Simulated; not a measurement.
# AgI (Fm-3m): converging a phonon calculation, part 2 of 2

How do the frequencies of AgI (Fm-3m) move with q mesh, k mesh and cutoff?

DFT LDA, scalar-relativistic, plane waves, PAW; PAW set soft_1.

So far, highest frequency on the path or at a solved wavevector (cm⁻¹): 119 in steps 3, 4 and 10. The relaxed cell has a = 5.900 Å (conventional setting).

## (13) The series together (continued)

The runs together, line Ag. Partial phonon density of states, Ag against wavenumber; read off at these points; values in 1/cm⁻¹/cell:

| wavenumber (cm⁻¹) | 8×8×8 | 12×12×12 | 18×18×18 |
| --- | --- | --- | --- |
| -45.0 | 0 | - | - |
| -40.0 | 1.1e-4 | - | - |
| -35.0 | 3.5e-4 | 0 | - |
| -30.0 | 0.00103 | 0 | 0 |
| -25.0 | 0.00172 | 3.4e-5 | 0 |
| -20.0 | 0.00237 | 2.5e-4 | 4.6e-5 |
| -15.0 | 0.00346 | 4.4e-4 | 2.3e-4 |
| -10.0 | 0.00379 | 4.7e-4 | 3.4e-4 |
| -5.0 | 0.00485 | 2.1e-4 | 3.8e-4 |
| 0.0 | 0.00171 | 7.1e-4 | 2.1e-4 |
| 5.0 | 0.00238 | 0.00289 | 0.00166 |
| 10.0 | 0.00544 | 0.00764 | 0.00642 |
| 15.0 | 0.00620 | 0.00815 | 0.00857 |
| 20.0 | 0.00815 | 0.00913 | 0.00967 |
| 25.0 | 0.0135 | 0.0137 | 0.0144 |
| 30.0 | 0.0222 | 0.0262 | 0.0267 |
| 31.8 | 0.0245 | 0.0290 | 0.0309 |
| 33.0 | 0.0233 | 0.0292 | 0.0309 |
| 35.0 | 0.0203 | 0.0265 | 0.0276 |
| 40.0 | 0.0187 | 0.0233 | 0.0236 |
| 45.0 | 0.0174 | 0.0233 | 0.0243 |
| 50.0 | 0.0132 | 0.0161 | 0.0169 |
| 55.0 | 0.0158 | 0.0147 | 0.0147 |
| 60.0 | 0.0432 | 0.0400 | 0.0393 |
| 65.0 | 0.0683 | 0.0656 | 0.0649 |
| 70.0 | 0.0558 | 0.0536 | 0.0530 |
| 75.0 | 0.0495 | 0.0468 | 0.0463 |
| 80.0 | 0.0472 | 0.0465 | 0.0463 |
| 85.0 | 0.0425 | 0.0429 | 0.0430 |
| 90.0 | 0.0485 | 0.0448 | 0.0442 |
| 91.0 | 0.0502 | 0.0471 | 0.0466 |
| 95.0 | 0.0295 | 0.0313 | 0.0316 |
| 100.0 | 0.0173 | 0.0184 | 0.0185 |
| 105.0 | 0.0155 | 0.0155 | 0.0155 |
| 110.0 | 0.0136 | 0.0143 | 0.0143 |
| 115.0 | 0.00420 | 0.00470 | 0.00475 |
| 120.0 | 2.7e-4 | 3.5e-4 | 3.6e-4 |
| 125.0 | 0 | 0 | 0 |

## (14) Another cutoff, cutoff 170 eV, q mesh 2×2×2

The cutoff is set to 170 eV on a small fixed q mesh.

File input.yaml:

```yaml
crystal:
  lattice:
    - [0.0, 2.9498348938, 2.9498348938]
    - [2.9498348938, 0.0, 2.9498348938]
    - [2.9498348938, 2.9498348938, 0.0]
  atoms:
    - { symbol: Ag, position: [0.0, 0.0, 0.0] }
    - { symbol: I, position: [0.5, 0.5, 0.5] }
kpoints:
  mp_grid: { grid: [12, 12, 12] }
hamiltonian:
  xc: lda
  pseudopotentials: { kind: paw, paw: { folder: soft_1 }, xc_functional: pbe }
scf:
  occupations: { method: gaussian, width: 0.01 }
output:
  eigenvalues: true
phonons:
  method: dfpt
  qmesh: [2, 2, 2]
  temperatures: { t_max: 1000, t_step: 50 }
  qpath:
    path:
      - [[0.0, 0.0, 0.0], [0.5, 0.0, 0.5], [0.625, 0.25, 0.625]]
      - [[0.375, 0.375, 0.75], [0.0, 0.0, 0.0], [0.5, 0.5, 0.5], [0.5, 0.25, 0.75], [0.5, 0.0, 0.5]]
    npoints: 10
basis:
  ecutwfc: 170
```

Run with:

```bash
$ dft run input.yaml --threads 4 --pin off --max-ram 10240MiB --backend cpu --events-out ev --progress --plain --runs-dir out
```

Run time: 34 s. Hardware: 4 threads of Arm Neoverse V1, shared host; peak memory 0.82 GiB.

The run finished; it serves as a test, and its numbers are not taken as the result.

## (15) Another cutoff, cutoff 230 eV, q mesh 2×2×2

The cutoff is set to 230 eV on a small fixed q mesh.

Changes to input.yaml since step 14:

```diff
@@ -27,2 +27,2 @@
 basis:
-  ecutwfc: 170
+  ecutwfc: 230
```

Wall time 47 s (4 threads); peak memory 0.94 GiB.

The run finished; it serves as a test, and its numbers are not taken as the result.

## (16) Another cutoff, cutoff 290 eV, q mesh 2×2×2

The cutoff is set to 290 eV on a small fixed q mesh.

Changes to input.yaml since step 15:

```diff
@@ -27,2 +27,2 @@
 basis:
-  ecutwfc: 230
+  ecutwfc: 290
```

Run time: 47 s. Hardware: 4 threads; peak memory 1.1 GiB.

The run finished; it serves as a test, and its numbers are not taken as the result.

## (17) Another cutoff, cutoff 360 eV, q mesh 2×2×2

The cutoff is set to 360 eV on a small fixed q mesh.

Changes to input.yaml since step 16:

```diff
@@ -27,2 +27,2 @@
 basis:
-  ecutwfc: 290
+  ecutwfc: 360
```

It took 71 s on 4 threads; peak memory 1.2 GiB.

Frequencies (cm⁻¹) solved at each irreducible wavevector; negative means imaginary. Frequencies by wavevector, by row:

| q in reciprocal lattice units | star | mode 1 | mode 2 | mode 3 | mode 4 | mode 5 | mode 6 |
| --- | --- | --- | --- | --- | --- | --- | --- |
| 0 0 0 | 1 | 0 | 0 | 0 | 74.7 | 74.7 | 74.7 |
| 0 0 -0.5 | 4 | -25.4 | -25.4 | 68 | 68 | 94.4 | 116.7 |
| 0 -0.5 -0.5 | 3 | 32.5 | 32.5 | 48.9 | 96.9 | 96.9 | 119 |

The highest optical mode at the zone centre (no LO-TO term) is 74.7 cm⁻¹, +0.3 cm⁻¹ against the base run.

## (18) Another cutoff, cutoff 550 eV, q mesh 2×2×2

The cutoff is set to 550 eV on a small fixed q mesh.

Changes to input.yaml since step 17:

```diff
@@ -27,2 +27,2 @@
 basis:
-  ecutwfc: 360
+  ecutwfc: 550
```

Wall time 2.5 min (4 threads); peak memory 1.8 GiB.

Frequencies (cm⁻¹) solved at each irreducible wavevector; negative means imaginary. Frequencies by wavevector, by row:

| q in reciprocal lattice units | star | mode 1 | mode 2 | mode 3 | mode 4 | mode 5 | mode 6 |
| --- | --- | --- | --- | --- | --- | --- | --- |
| 0 0 0 | 1 | 0 | 0 | 0 | 74.2 | 74.2 | 74.2 |
| 0 0 -0.5 | 4 | -26.2 | -26.2 | 67.7 | 67.7 | 94.1 | 116.5 |
| 0 -0.5 -0.5 | 3 | 32.4 | 32.4 | 48.7 | 96.5 | 96.5 | 118.6 |

The highest optical mode at the zone centre (no LO-TO term) is 74.2 cm⁻¹, -0.2 cm⁻¹ against the base run.

## (19) Results

```
mean frequency, q mesh 3×3×3                                             : 70.5 cm⁻¹
highest optical mode at the zone centre (no LO-TO term), k-mesh 4×4×4    : 69.5 cm⁻¹
highest optical mode at the zone centre (no LO-TO term), k-mesh 6×6×6    : 73.9 cm⁻¹
highest optical mode at the zone centre (no LO-TO term), k-mesh 8×8×8    : 74.3 cm⁻¹
highest optical mode at the zone centre (no LO-TO term), k-mesh 12×12×12 : 74.4 cm⁻¹
highest optical mode at the zone centre (no LO-TO term), k-mesh 18×18×18 : 74.4 cm⁻¹
highest optical mode at the zone centre (no LO-TO term), cutoff 170 eV   : 135 cm⁻¹
highest optical mode at the zone centre (no LO-TO term), cutoff 230 eV   : 53.7 cm⁻¹
highest optical mode at the zone centre (no LO-TO term), cutoff 290 eV   : 80.0 cm⁻¹
highest optical mode at the zone centre (no LO-TO term), cutoff 360 eV   : 74.7 cm⁻¹
highest optical mode at the zone centre (no LO-TO term), cutoff 550 eV   : 74.2 cm⁻¹
```

What this shows: The base run has imaginary modes (down to 26i cm⁻¹), and the series also tests whether they stay. Over the whole q mesh series, coarse runs included, the lowest frequency on the path runs from -26.0 to 0.0 cm⁻¹; from 4×4×4 on it stays within 0.1 cm⁻¹ of the finest run (6×6×6), against a tolerance of 1.0. Over the whole k mesh series, coarse runs included, the lowest mode on the q mesh (acoustic modes at Γ apart) runs from -148.8 to -22.0 cm⁻¹; the two finest runs still differ by up to 4.1 cm⁻¹ in a solved mode, so convergence is not shown. Over the whole cutoff series, coarse runs included, the lowest mode on the q mesh (acoustic modes at Γ apart) runs from -96.3 to -14.5 cm⁻¹; from 360 eV on all solved modes stay within 0.8 cm⁻¹ of the finest run (550 eV), against a tolerance of 1.2. All runs share the cell relaxed at the base settings, which is not exactly at rest under another k mesh or cutoff. Spin-orbit coupling is left out, which can matter for the heavy elements here. The PAW files were made for PBE and serve the other functionals too. These are harmonic frequencies at zero temperature: anharmonic shifts, linewidths and thermal expansion are left out.

[Logs are printed without paths, hosts, clocks, repeated set-up lines and the standing remarks that a program may print on its own settings, such as how far it seeks lower states.]

[Hosts, paths, dates, database ids (printed as entryN), source tags and the programs' standing remarks are cut or masked in the printed files.]
